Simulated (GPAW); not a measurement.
# CaF2 (Fluorite, Fm-3m): the F K absorption edge, part 3 of 3

How does the F K edge of CaF2 (Fluorite, Fm-3m) move when the bonds are compressed or stretched?

GPAW 26.7.0; X-ray absorption from dipole matrix elements to empty bands, plane-wave PAW PBE.

So far. Step 4 (Spectrum with FCH, F atom 2): The hole costs E(hole) − E(ground) = 688.05 eV, and the lowest empty level of the hole cell on the spectrum's mesh lies at 8.02 eV, which puts the zero at 696.07 eV. One term is added: -9.97 eV, since the hole is spin-paired here and a spin-polarised one costs that much less in the free atom (computed apart). The photon energy is then 686.10 eV. The functional and the charged cell's background leave an error of a few eV in such absolute values.

## Step 8: Spectrum with FCH, F atom 2

Shorter bonds are expected to push antibonding states and scattering resonances up, and longer ones down; the cell is scaled to test that.

Changed against the first core-hole run: volume scale from 1 to 1.06; the field's mesh follows (4×4×4 to 3×3×3).

xas.py reads:

```python
import numpy as np
from ase import Atoms
from ase.parallel import parprint, paropen
from gpaw import GPAW, PW, FermiDirac, Mixer, MixerDif, setup_paths
from gpaw.test import gen
setup_paths.insert(0, '.')
gen('F', name='fch1s', xcname='PBE', corehole=(1, 0, 1), write_xml=True)
from gpaw.mpi import world
world.barrier()

atoms = Atoms('Ca4F8',
    cell=[[0, -5.56912524, 0],
     [-5.56912524, 0, 0],
     [0, 0, -5.56912524]],
    scaled_positions=[[0, 0, 0],
     [0.5, 0, 0.5],
     [0, 0.5, 0.5],
     [0.5, 0.5, 0],
     [0.25, 0.25, 0.25],
     [0.75, 0.25, 0.75],
     [0.25, 0.75, 0.75],
     [0.75, 0.75, 0.25],
     [0.75, 0.75, 0.75],
     [0.25, 0.75, 0.25],
     [0.75, 0.25, 0.25],
     [0.25, 0.25, 0.75]],
    pbc=True)
atoms.calc = calc = GPAW(legacy_gpaw=True, mode=PW(500), xc='PBE', setups={4: 'fch1s'},
    kpts={'size': (3, 3, 3), 'gamma': True}, occupations=FermiDirac(0.02),
    charge=0, mixer=Mixer(0.1, 5, 50), maxiter=150,
    convergence={'density': 0.0001}, txt='scf.txt')
energy = atoms.get_potential_energy() + calc.get_reference_energy()
ef = calc.get_fermi_level()
out = dict(energy=energy, fermi=ef, forces=atoms.get_forces().tolist())
parprint(f'all-electron energy {energy:.4f} eV, Fermi level {ef:.4f} eV')
ev = np.array([[calc.get_eigenvalues(k, s) for k in range(len(calc.get_ibz_k_points()))] for s in range(calc.get_number_of_spins())])
out['homo'], out['lumo'], out['counts'] = ev[ev < ef].max(), ev[ev > ef].min(), sorted(set((ev < ef).sum((0, 2)).tolist()))
out['filled'] = (ev[:, 0] < ef).sum(1).tolist()

from ase.units import Ha
from gpaw.xas import dipole_matrix_elements
nb = int(calc.get_number_of_electrons() / 2) + 106
top, nb = nb, nb + 8 + nb // 12
nscf = calc.fixed_density(kpts={'size': (4, 4, 4), 'gamma': True}, nbands=nb,
    convergence={'bands': top, 'eigenstates': 1e-5}, maxiter=60, txt='nscf.txt')
cell = atoms.cell.array
ops = [cell.T @ U.T @ np.linalg.inv(cell.T) for U in nscf.wfs.kd.symmetry.op_scc]
filled = [48]  # bands filled in the ground state, by spin
E = np.arange(-6, 34, 0.1)
fwhm = np.interp(E, [4, 25], [0.9, 3.5])
Y, X, zero, highest = 0, 0, 1e9, 1e9
for spin in range(nscf.get_number_of_spins()):
    wfs = nscf.wfs
    A = dipole_matrix_elements(wfs.setups[4])
    eps = np.zeros((wfs.kd.nibzkpts, nb))
    d = np.zeros((3, A.shape[1], wfs.kd.nibzkpts, nb), complex)
    for kpt in wfs.kpt_u:
        if kpt.s == spin and 4 in kpt.P_ani:
            eps[kpt.k] = kpt.eps_n * Ha
            d[:, :, kpt.k] = (kpt.weight * wfs.nspins / 2) ** 0.5 * np.inner(A, kpt.P_ani[4])
    world.sum(eps)
    world.sum(d)
    T = np.einsum('amkn,bmkn->abkn', d, d.conj()).real
    T = sum(np.einsum('ai,ijkn,bj->abkn', R, T, R) for R in ops) / len(ops)
    empty = np.ones_like(eps, bool) & (np.arange(nb) >= filled[spin])
    zero, highest = min(zero, eps[empty].min()), min(highest, eps[:, top - 1].min())
    lines = [(eps, T, empty)] if spin == 0 else lines + [(eps, T, empty)]
for eps, T, empty in lines:
    f = np.einsum('aakn->akn', T).reshape(3, -1)
    x = eps.ravel() - zero
    w = np.interp(x, E, fwhm) / 2.35482
    g = np.exp(-0.5 * ((E[:, None] - x) / w) ** 2) / (w * (2 * np.pi) ** 0.5)
    Y = Y + (f * empty.ravel()) @ g.T
    X = X + (f * ~empty.ravel()) @ g.T
out.update(E=E.round(2).tolist(), xas=Y.tolist(), xes=X.tolist(), zero=zero, valid=highest - zero, nk=len(eps), nb=nb)
for i in range(0, len(E), 10):
    parprint(f'{E[i]:7.2f}', *(f'{v:10.3e}' for v in Y[:, i]))
import json
with paropen('out.json', 'w') as f:
    json.dump(out, f)
```

Run with:

```sh
OMP_NUM_THREADS=1 mpirun -n 2 gpaw python xas.py
```

Numbers of over 12 decimals in the logs are rounded to 6 here.

What it wrote:

```text
Input parameters:
  convergence: {density: 0.0001}
  kpts: {gamma: True,
         size: (3, 3, 3)}
  maxiter: 150
  mixer: {backend: pulay,
          beta: 0.1,
          method: separate,
          nmaxold: 5,
          weight: 50}
  mode: {ecut: 500.0,
         name: pw}
  occupations: {fixmagmom: False,
                name: fermi-dirac,
                width: 0.02}
  setups: {4: fch1s}
  xc: PBE

Initialize ...

[...]
*p    :    -0.207400
*d    :     0.000000
--------------------------------

Diagonalizing with gridspacing h=0.050

state   all-electron     PAW
-------------------------------
2s:      -1.892673    -1.894840
2p:      -1.207400    -1.210195
*d:                   -0.059772
*f:                   -0.013415
-------------------------------
all-electron energy -95136.1124 eV, Fermi level 2.8933 eV
[...]
32.00  3.793e-05  3.793e-05  3.793e-05
  33.00  3.127e-05  3.127e-05  3.127e-05
[key lines of the parts left out:]
Converged after 20 iterations.
Dipole moment: (0.823817, 0.823817, 0.823817) |e|*Ang
Free energy:    -88.034005
Fermi level: 2.89326
```

Elapsed: 1.9 min, on 2 MPI ranks of Arm Neoverse V2, shared host; peak memory 0.4 GiB; 3.8 min of CPU time.

```tsv
E (eV)	first run	this run
-2.0	0.00	0.00
-1.0	0.00	0.00
0.0	0.02	0.02
1.0	1.22	0.86
2.0	1.26	1.61
3.0	2.00	2.08
4.0	1.26	1.07
5.0	0.41	0.45
6.0	0.46	0.62
7.0	1.35	1.61
8.0	1.33	1.06
9.0	0.98	1.00
10.0	1.21	1.22
11.0	1.03	0.92
12.0	0.76	0.76
13.0	0.77	0.74
14.0	0.77	0.79
15.0	0.80	0.86
16.0	0.83	0.92
17.0	0.96	1.06
18.0	1.07	1.03
19.0	0.89	0.75
20.0	0.63	0.54
21.0	0.48	0.44
22.0	0.42	0.44
23.0	0.44	0.56
24.0	0.58	0.80
25.0	0.82	1.09
26.0	1.09	1.35
27.0	1.33	1.51
28.0	1.48	1.55
29.0	1.52	1.47
```

The scaled spectrum changes by 13 % r.m.s. The highest intensity below 16 eV goes from 3.4 eV (2.61) to 3.3 eV (2.55).

The photon energy of the zero moves by -0.36 eV.

## Step 9: Supercell without a hole, the energy reference

The cell changes for the next run, so it gets a reference energy of its own.

The cell differs from the one that the last finished run ended in (a 5.569 → 5.621 Å, b 5.569 → 5.621 Å, c 5.569 → 5.621 Å).

scf.py reads:

```python
import numpy as np
from ase import Atoms
from ase.parallel import parprint, paropen
from gpaw import GPAW, PW, FermiDirac, Mixer, MixerDif, setup_paths
from gpaw.test import gen
setup_paths.insert(0, '.')
gen('F', name='nch1s', xcname='PBE', corehole=(1, 0, 0), write_xml=True)
from gpaw.mpi import world
world.barrier()

atoms = Atoms('Ca4F8',
    cell=[[0, -5.62117615, 0],
     [-5.62117615, 0, 0],
     [0, 0, -5.62117615]],
    scaled_positions=[[0, 0, 0],
     [0.5, 0, 0.5],
     [0, 0.5, 0.5],
     [0.5, 0.5, 0],
     [0.25, 0.25, 0.25],
     [0.75, 0.25, 0.75],
     [0.25, 0.75, 0.75],
     [0.75, 0.75, 0.25],
     [0.75, 0.75, 0.75],
     [0.25, 0.75, 0.25],
     [0.75, 0.25, 0.25],
     [0.25, 0.25, 0.75]],
    pbc=True)
atoms.calc = calc = GPAW(legacy_gpaw=True, mode=PW(500), xc='PBE', setups={4: 'nch1s'},
    kpts={'size': (3, 3, 3), 'gamma': True}, occupations=FermiDirac(0.02),
    charge=0, mixer=Mixer(0.1, 5, 50), maxiter=150,
    convergence={'density': 0.0001}, txt='scf.txt')
energy = atoms.get_potential_energy() + calc.get_reference_energy()
ef = calc.get_fermi_level()
out = dict(energy=energy, fermi=ef, forces=atoms.get_forces().tolist())
parprint(f'all-electron energy {energy:.4f} eV, Fermi level {ef:.4f} eV')
ev = np.array([[calc.get_eigenvalues(k, s) for k in range(len(calc.get_ibz_k_points()))] for s in range(calc.get_number_of_spins())])
out['homo'], out['lumo'], out['counts'] = ev[ev < ef].max(), ev[ev > ef].min(), sorted(set((ev < ef).sum((0, 2)).tolist()))
out['filled'] = (ev[:, 0] < ef).sum(1).tolist()
import json
with paropen('out.json', 'w') as f:
    json.dump(out, f)
```

Run with:

```sh
OMP_NUM_THREADS=1 mpirun -n 2 gpaw python scf.py
```

What it wrote:

```text
Input parameters:
  convergence: {density: 0.0001}
  kpts: {gamma: True,
         size: (3, 3, 3)}
  maxiter: 150
  mixer: {backend: pulay,
          beta: 0.1,
          method: separate,
          nmaxold: 5,
          weight: 50}
  mode: {ecut: 500.0,
         name: pw}
  occupations: {fixmagmom: False,
                name: fermi-dirac,
                width: 0.02}
  setups: {4: nch1s}
  xc: PBE

Initialize ...

[...]
--------------------------------
2s(2) :    -1.098729     1.064204
*s    :    -0.098729
2p(5) :    -0.408283     0.779362
*p    :     0.591717
*d    :     0.000000
--------------------------------

Diagonalizing with gridspacing h=0.050

state   all-electron     PAW
-------------------------------
2s:      -1.098729    -1.100423
2p:      -0.408283    -0.410405
*d:                    0.052031
*f:                    0.079032
-------------------------------
all-electron energy -95824.4796 eV, Fermi level 2.2814 eV
[key lines of the parts left out:]
Converged after 25 iterations.
Dipole moment: (0.000000, 0.000000, 0.000000) |e|*Ang
Free energy:    -68.356271
Fermi level: 2.28135
```

Run time: 26 s. Hardware: 2 MPI ranks; peak memory 0.27 GiB.

Reference energy: -95824.480 eV with the cores included.

## Step 10: Spectrum with FCH, F atom 2

Shorter bonds are expected to push antibonding states and scattering resonances up, and longer ones down; the cell is scaled to test that.

Changed against the first core-hole run: volume scale from 1 to 1.09; the field's mesh follows (4×4×4 to 3×3×3).

xas.py, as its differences from that of step 8:

```diff
@@ -11,5 +11,5 @@
 atoms = Atoms('Ca4F8',
-    cell=[[0, -5.56912524, 0],
-     [-5.56912524, 0, 0],
-     [0, 0, -5.56912524]],
+    cell=[[0, -5.62117615, 0],
+     [-5.62117615, 0, 0],
+     [0, 0, -5.62117615]],
     scaled_positions=[[0, 0, 0],
@@ -41,3 +41,3 @@
 from gpaw.xas import dipole_matrix_elements
-nb = int(calc.get_number_of_electrons() / 2) + 106
+nb = int(calc.get_number_of_electrons() / 2) + 109
 top, nb = nb, nb + 8 + nb // 12
```

Run with:

```sh
OMP_NUM_THREADS=1 mpirun -n 2 gpaw python xas.py
```

What it wrote:

```text
Input parameters:
  convergence: {density: 0.0001}
  kpts: {gamma: True,
         size: (3, 3, 3)}
  maxiter: 150
  mixer: {backend: pulay,
          beta: 0.1,
          method: separate,
          nmaxold: 5,
          weight: 50}
  mode: {ecut: 500.0,
         name: pw}
  occupations: {fixmagmom: False,
                name: fermi-dirac,
                width: 0.02}
  setups: {4: fch1s}
  xc: PBE

Initialize ...

[...]
*p    :    -0.207400
*d    :     0.000000
--------------------------------

Diagonalizing with gridspacing h=0.050

state   all-electron     PAW
-------------------------------
2s:      -1.892673    -1.894840
2p:      -1.207400    -1.210195
*d:                   -0.059772
*f:                   -0.013415
-------------------------------
all-electron energy -95135.8722 eV, Fermi level 2.6223 eV
[...]
32.00  3.476e-05  3.476e-05  3.476e-05
  33.00  2.749e-05  2.749e-05  2.749e-05
[key lines of the parts left out:]
Converged after 20 iterations.
Dipole moment: (0.839666, 0.839666, 0.839666) |e|*Ang
Free energy:    -87.793850
Fermi level: 2.62226
```

Wall time 1.8 min (2 MPI ranks); peak memory 0.41 GiB.

```tsv
E (eV)	first run	this run
-2.0	0.00	0.00
-1.0	0.00	0.00
0.0	0.02	0.01
1.0	1.22	0.72
2.0	1.26	1.77
3.0	2.00	2.13
4.0	1.26	0.98
5.0	0.41	0.46
6.0	0.46	0.73
7.0	1.35	1.67
8.0	1.33	0.94
9.0	0.98	1.03
10.0	1.21	1.21
11.0	1.03	0.88
12.0	0.76	0.76
13.0	0.77	0.73
14.0	0.77	0.82
15.0	0.80	0.90
16.0	0.83	0.97
17.0	0.96	1.09
18.0	1.07	0.98
19.0	0.89	0.69
20.0	0.63	0.50
21.0	0.48	0.44
22.0	0.42	0.48
23.0	0.44	0.65
24.0	0.58	0.94
25.0	0.82	1.23
26.0	1.09	1.46
27.0	1.33	1.56
28.0	1.48	1.53
29.0	1.52	1.43
```

The scaled spectrum changes by 19 % r.m.s. The highest intensity below 16 eV goes from 3.4 eV (2.61) to 3.3 eV (2.54).

The photon energy of the zero moves by -0.53 eV.

## Step 11: The volumes side by side

```tsv
volume	nearest distance (Å)	shift of the zero (eV)	maximum 1 (eV above own zero)	maximum 2 (eV above own zero)	maximum 3 (eV above own zero)	maximum 4 (eV above own zero)
1	2.365	+0.00	1.5	3.4	7.5	10.2
1.03	2.389	-0.19	1.5	3.4	7.3	10.0
1.06	2.412	-0.36	1.6	3.3	7.1	9.9
1.09	2.434	-0.53	1.7	3.3	7.0	9.8
```

The curves, each shifted by its zero's change so that they share one photon-energy axis, counted from the zero at V × 1:

```tsv
E (eV)	V × 1	V × 1.03	V × 1.06	V × 1.09
-2.0	0.00	0.00	0.00	0.00
-1.0	0.00	0.00	0.00	0.00
0.0	0.02	0.04	0.08	0.13
1.0	1.22	1.57	1.89	2.14
2.0	1.26	1.12	1.12	1.27
3.0	2.00	2.42	2.55	2.29
4.0	1.26	0.74	0.48	0.40
5.0	0.41	0.46	0.49	0.53
6.0	0.46	0.63	0.95	1.34
7.0	1.35	1.60	1.58	1.32
8.0	1.33	1.07	0.90	0.88
9.0	0.98	1.03	1.12	1.21
10.0	1.21	1.22	1.15	1.04
11.0	1.03	0.91	0.82	0.78
12.0	0.76	0.76	0.76	0.74
13.0	0.77	0.76	0.75	0.76
14.0	0.77	0.78	0.82	0.87
15.0	0.80	0.83	0.87	0.92
16.0	0.83	0.89	0.97	1.05
17.0	0.96	1.04	1.09	1.07
18.0	1.07	1.03	0.94	0.82
19.0	0.89	0.77	0.66	0.57
20.0	0.63	0.55	0.49	0.46
21.0	0.48	0.44	0.43	0.44
22.0	0.42	0.42	0.47	0.55
23.0	0.44	0.52	0.64	0.80
24.0	0.58	0.73	0.91	1.10
25.0	0.82	1.01	1.20	1.36
26.0	1.09	1.27	1.42	1.53
27.0	1.33	1.46	1.54	1.56
28.0	1.48	1.54	1.53	1.48
29.0	1.52	1.48	1.43	1.38
```

## Step 12: Results

```yaml
absorber_and_edge: F K, atom 2 of the ground-state input (counted from 1)
surroundings: 4 Ca at 2.37 Å (tetrahedral, site symmetry -43m)
highest_intensity_below_16_ev: 3.4 eV above the zero, height 2.61
photon_energy_of_the_zero_with_the_added_terms: 686.1 eV (raw 696.1 eV; uncertain by a few eV)
```

**Reading.** From V × 1 to V × 1.09 the nearest distance grows by 0.069 Å and the zero moves by -0.53 eV. Above their own zero, the maxima move from 1.5 to 1.7 eV, from 3.4 to 3.3 eV, from 7.5 to 7.0 eV and from 10.2 to 9.8 eV. The F K edge of atom 2, with 4 Ca at 2.37 Å (tetrahedral, site symmetry -43m), has its highest intensity of the first 16 eV at 3.4 eV above the zero, near 690 eV in photon energy (uncertain by a few eV), 2.6 times the mean level of the first 20 eV (Gaussian full width 0.9 eV up to 4 eV, rising linearly to 3.5 eV at 25 eV). The holes are only 5.5 Å apart, so the shape is probably not converged with cell size; no larger cell was run here. The mesh is coarse (0.29 Å⁻¹ between points), so small maxima may be mesh ripples. The structure is a published determination, not relaxed.

[Banner, clock and machine lines of the logs are left out without a mark of their own.]

[Logs are printed without paths, hosts, clocks, repeated set-up lines and the standing remarks that a program may print on its own settings, such as how far it seeks lower states.]

[Hosts, paths, dates, database ids (printed as entryN), source tags and the programs' standing remarks are cut or masked in the printed files.]

[Lists of maxima count a maximum above −3 eV only where it reaches 4 % of the highest in the window and stands out from its surroundings by 2 % of it (1.5 % where it reaches 55 %); shoulders and weaker maxima are passed over, and of the rest the first, up to two pre-edge ones and the few strongest are named.]
